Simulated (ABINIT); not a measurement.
# How the form of the self-energy moves the gap of InP (F-43m), part 2 of 2

How much does the gap of InP (F-43m) depend on the approximation to the self-energy?

ABINIT 10.8.3.22 (patched build); LDA and many-body steps on it, plane waves. Known limits of the many-body steps: not at the basis limit; exchange with frozen shells missing; screening runs away on this mesh; no spin-orbit coupling; coarse k mesh.

So far. Step 6 (G0W0, von der Linden-Horsch plasmon pole): Against G0W0 in ABINIT (4×4×4 mesh, 47 bands, screening to 122.5 eV, Godby-Needs plasmon pole), the gap moves by −0.028 eV. Step 7 (G0W0, Engel-Farid plasmon pole): Against G0W0 in ABINIT (4×4×4 mesh, 47 bands, screening to 122.5 eV, Godby-Needs plasmon pole), the gap moves by −0.068 eV.

The database entry behind the starting cell differs from later determinations by our own check (0.1 to 0.3 % short, probably kX units), so it need not match the best structure at ambient conditions.

### Step 8. One-shot SEX

This step: one-shot SEX on LDA, plane waves, norm-conserving pseudopotentials.

run.abi

```
acell 3*1.0 Angstrom
rprim 
  0.000000000000 2.930500000000 2.930500000000
  2.930500000000 -0.000000000000 2.930500000000
  2.930500000000 2.930500000000 0.000000000000
ntypat 2
znucl 49 15
natom 2
typat 1 2
xred 
  0.000000000000 0.000000000000 0.000000000000
  0.250000000000 0.250000000000 0.250000000000
pp_dirpath "pseudos"
pseudos "In.upf, P.upf"
ecut 31
ngkpt 4 4 4
nshiftk 1
shiftk 0 0 0
kptopt 1
chksymbreak 0
istwfk *1
occopt 1
irdwfk 1
optdriver 4
nband 47
gwcalctyp 6
ecutsigx 31
symsigma 1
nkptgw 1
kptgw 
  0.0000000000 0.0000000000 0.0000000000
bdgw 
  7 13
ecuteps 4.5
irdscr 1
indata_prefix "in"
outdata_prefix "out"
tmpdata_prefix "tmp"
```

Command:

```sh
abinit run.abi > log
```

Numbers of over 12 decimals in the logs are rounded to 6 here.

The program printed:

```text
.Version 10.8.3.22 of ABINIT. v10.8.2 released Aug 2026.

 Symmetries : space group F-4 3 m (#216); Bravais cF (face-center cubic)
[... echo of the input left out ...]
== DATASET  1 ==================================================================
-   mpi_nproc: 1, omp_nthreads: -1 (-1 if OMP is not activated)

--- !DatasetInfo
iteration_state: {dtset: 1, }
dimensions: {natom: 2, nkpt: 8, mband: 47, nsppol: 1, nspinor: 1, nspden: 1, mpw: 2826, }
cutoff_energies: {ecut:  31.0, pawecutdg:  -1.0, }
[...]
11   8.264 -10.509  -6.421   3.385   1.000   0.000  -3.036   7.473  15.738
       12   8.264 -10.509  -6.421   3.385   1.000   0.000  -3.036   7.473  15.738
       13   8.264 -10.509  -6.421   3.385   1.000   0.000  -3.036   7.473  15.738

== END DATASET(S) ==============================================================
================================================================================

 -outvars: echo values of variables after computation  --------
           etotal      0.0000000000E+00
            nband          47
             nkpt           8
          spgroup         216
 [... the other variables as echoed above ...]

 Calculation completed.
```

Wall time 3.4 s (1 MPI rank of Intel Xeon Platinum 8259CL at 2.50GHz (Skylake/Cascade Lake), shared host); peak memory 0.19 GiB.

This step gave:

| Quantity | Value |
| --- | --- |
| quasiparticle gap on the points computed | 0.4570 eV |
| starting gap on the mesh | 0.4833 eV |
| k of the valence top | 0, 0, 0 |
| k of the conduction bottom | 0, 0, 0 |
| least direct quasiparticle gap on the computed points | 0.4570 eV |

Against G0W0 in ABINIT (4×4×4 mesh, 47 bands, screening to 122.5 eV, Godby-Needs plasmon pole), the gap moves by −0.490 eV.

### Step 9. One-shot COHSEX

This step: one-shot COHSEX on LDA, plane waves, norm-conserving pseudopotentials.

Edit run.abi of step 8 so:

```diff
@@ -25,3 +25,3 @@
 nband 47
-gwcalctyp 6
+gwcalctyp 7
 ecutsigx 31
```

Command:

```sh
abinit run.abi > log
```

The program printed:

```text
.Version 10.8.3.22 of ABINIT. v10.8.2 released Aug 2026.

 Symmetries : space group F-4 3 m (#216); Bravais cF (face-center cubic)
[... echo of the input left out ...]
== DATASET  1 ==================================================================
-   mpi_nproc: 1, omp_nthreads: -1 (-1 if OMP is not activated)

--- !DatasetInfo
iteration_state: {dtset: 1, }
dimensions: {natom: 2, nkpt: 8, mband: 47, nsppol: 1, nspinor: 1, nspden: 1, mpw: 2826, }
cutoff_energies: {ecut:  31.0, pawecutdg:  -1.0, }
[...]
11   8.264 -10.509  -6.421  -5.188   1.000   0.000 -11.609  -1.099   7.165
       12   8.264 -10.509  -6.421  -5.188   1.000   0.000 -11.609  -1.099   7.165
       13   8.264 -10.509  -6.421  -5.188   1.000   0.000 -11.609  -1.099   7.165

== END DATASET(S) ==============================================================
================================================================================

 -outvars: echo values of variables after computation  --------
           etotal      0.0000000000E+00
            nband          47
             nkpt           8
          spgroup         216
 [... the other variables as echoed above ...]

 Calculation completed.
```

Elapsed: 3.4 s, on 1 MPI rank; peak memory 0.19 GiB.

This step gave:

```
quasiparticle gap on the points computed              : 1.296 eV
starting gap on the mesh                              : 0.4833 eV
k of the valence top                                  : 0, 0, 0
k of the conduction bottom                            : 0, 0, 0
least direct quasiparticle gap on the computed points : 1.296 eV
```

Against G0W0 in ABINIT (4×4×4 mesh, 47 bands, screening to 122.5 eV, Godby-Needs plasmon pole), the gap moves by +0.349 eV.

### Step 10. One-shot Hartree-Fock

This step: one-shot Hartree-Fock on LDA, plane waves, norm-conserving pseudopotentials.

Edit run.abi of step 9 so:

```diff
@@ -24,4 +24,4 @@
 optdriver 4
-nband 47
-gwcalctyp 7
+nband 13
+gwcalctyp 5
 ecutsigx 31
@@ -33,4 +33,3 @@
   7 13
-ecuteps 4.5
-irdscr 1
+ixc_sigma 40
 indata_prefix "in"
```

Command:

```sh
abinit run.abi > log
```

The program printed:

```text
.Version 10.8.3.22 of ABINIT. v10.8.2 released Aug 2026.

 Symmetries : space group F-4 3 m (#216); Bravais cF (face-center cubic)
[... echo of the input left out ...]
== DATASET  1 ==================================================================
-   mpi_nproc: 1, omp_nthreads: -1 (-1 if OMP is not activated)

--- !DatasetInfo
iteration_state: {dtset: 1, }
dimensions: {natom: 2, nkpt: 8, mband: 13, nsppol: 1, nspinor: 1, nspden: 1, mpw: 2826, }
cutoff_energies: {ecut:  31.0, pawecutdg:  -1.0, }
[...]
11   8.264 -10.509  -6.421   0.000   1.000   0.000  -6.421   4.088  12.352
       12   8.264 -10.509  -6.421   0.000   1.000   0.000  -6.421   4.088  12.352
       13   8.264 -10.509  -6.421   0.000   1.000   0.000  -6.421   4.088  12.352

== END DATASET(S) ==============================================================
================================================================================

 -outvars: echo values of variables after computation  --------
           etotal      0.0000000000E+00
            nband          13
             nkpt           8
          spgroup         216
 [... the other variables as echoed above ...]

 Calculation completed.
```

Elapsed: 3.1 s, on 1 MPI rank; peak memory 0.17 GiB.

Numbers from this step:

```
quasiparticle gap on the points computed              : 6.098 eV
starting gap on the mesh                              : 0.4833 eV
k of the valence top                                  : 0, 0, 0
k of the conduction bottom                            : 0, 0, 0
least direct quasiparticle gap on the computed points : 6.098 eV
```

Against G0W0 in ABINIT (4×4×4 mesh, 47 bands, screening to 122.5 eV, Godby-Needs plasmon pole), the gap moves by +5.151 eV.

### Step 11. The runs together

Times are wall times on 1 MPI rank of Intel Xeon Platinum 8259CL at 2.50GHz (Skylake/Cascade Lake), shared host, good to a factor of about two. A run's time includes the screening step that it read.

```csv
run,mesh,bands,screening cutoff (eV),DFT gap (eV),gap on the mesh (eV),direct (eV),ε∞ used,time
"G0W0, Godby-Needs plasmon pole",4×4×4,47,122.5,0.483,0.947,0.947,105.04,34 s
"G0W0, Hybertsen-Louie plasmon pole",4×4×4,47,122.5,0.483,0.959,0.959,105.04,35 s
"G0W0, von der Linden-Horsch plasmon pole",4×4×4,47,122.5,0.483,0.919,0.919,105.04,32 s
"G0W0, Engel-Farid plasmon pole",4×4×4,47,122.5,0.483,0.879,0.879,105.04,32 s
one-shot SEX,4×4×4,47,122.5,0.483,0.457,0.457,105.04,30 s
one-shot COHSEX,4×4×4,47,122.5,0.483,1.296,1.296,105.04,30 s
one-shot Hartree-Fock,4×4×4,-,-,0.483,6.098,6.098,-,3.1 s
```

### Step 12. Summary of results

```
G0W0, Godby-Needs plasmon pole           : 0.947 eV
G0W0, Hybertsen-Louie plasmon pole       : 0.959 eV
G0W0, von der Linden-Horsch plasmon pole : 0.919 eV
G0W0, Engel-Farid plasmon pole           : 0.879 eV
one-shot SEX                             : 0.457 eV
one-shot COHSEX                          : 1.296 eV
one-shot Hartree-Fock                    : 6.098 eV
known limits                             : not at the basis limit; exchange with frozen shells missing; screening runs away on this mesh; no spin-orbit coupling; coarse k mesh
```

G0W0, Hybertsen-Louie plasmon pole: +0.012 eV against G0W0, Godby-Needs plasmon pole. G0W0, von der Linden-Horsch plasmon pole: −0.028 eV against G0W0, Godby-Needs plasmon pole. G0W0, Engel-Farid plasmon pole: −0.068 eV against G0W0, Godby-Needs plasmon pole. One-shot SEX: −0.490 eV against G0W0, Godby-Needs plasmon pole. One-shot COHSEX: +0.349 eV against G0W0, Godby-Needs plasmon pole. One-shot Hartree-Fock: +5.151 eV against G0W0, Godby-Needs plasmon pole. Bare exchange alone opens the gap to 6.10 eV; against G0W0, correlation takes back 5.15 eV. Static COHSEX lies above G0W0: it lacks the factor Z and overstates the Coulomb hole of the filled states. Bands and cutoff are finite, so the gap is not at the basis limit. The miss can reach some tenths of an eV and take either sign; the mesh is an error of its own. In the G0W0 runs levels were corrected at 1 k point alone, so a gap called «on the mesh» is the least over those, and an edge elsewhere would be missed. The 4×4×4 mesh is coarse for this cell, which bears on the long-range parts of exchange and screening. The norm-conserving file of at least one element keeps a d shell over frozen s and p shells of the same row. Exchange with those shells is missing from the self-energy, an error of 0.3 to 0.9 eV in cases checked, whose sign depends on which edge lies on those atoms. For the LDA start: On this mesh the RPA ε∞ passes 90, more than nearly any semiconductor shows; a coarse mesh does this where one point with a narrow direct gap carries much weight. The screening is then too strong, and the G0W0 gap should not be taken as the material's. The many-body steps are scalar-relativistic: spin-orbit coupling is not in them.

[Paths, hosts, dates, memory and timing lines, banners, echoed tables and standing remarks are left out of the program output.]

[Logs are printed without paths, hosts, clocks, repeated set-up lines and the standing remarks that a program may print on its own settings, such as how far it seeks lower states.]

[Runs of the session that timed out or met a known fault of the program may be left out.]

[Hosts, paths, dates, database ids (printed as entryN), source tags and the programs' standing remarks are cut or masked in the printed files.]

[G0W0 gaps are taken among the corrected bands and points alone; a level outside them can change the order at an edge.]

[Where the unnamed code stands beside ABINIT at settings called matched, ABINIT's density can come from a denser mesh and the files from another edition; pairs whose starting gaps differed by over 0.03 eV were left out, so agreement reads better than it is.]
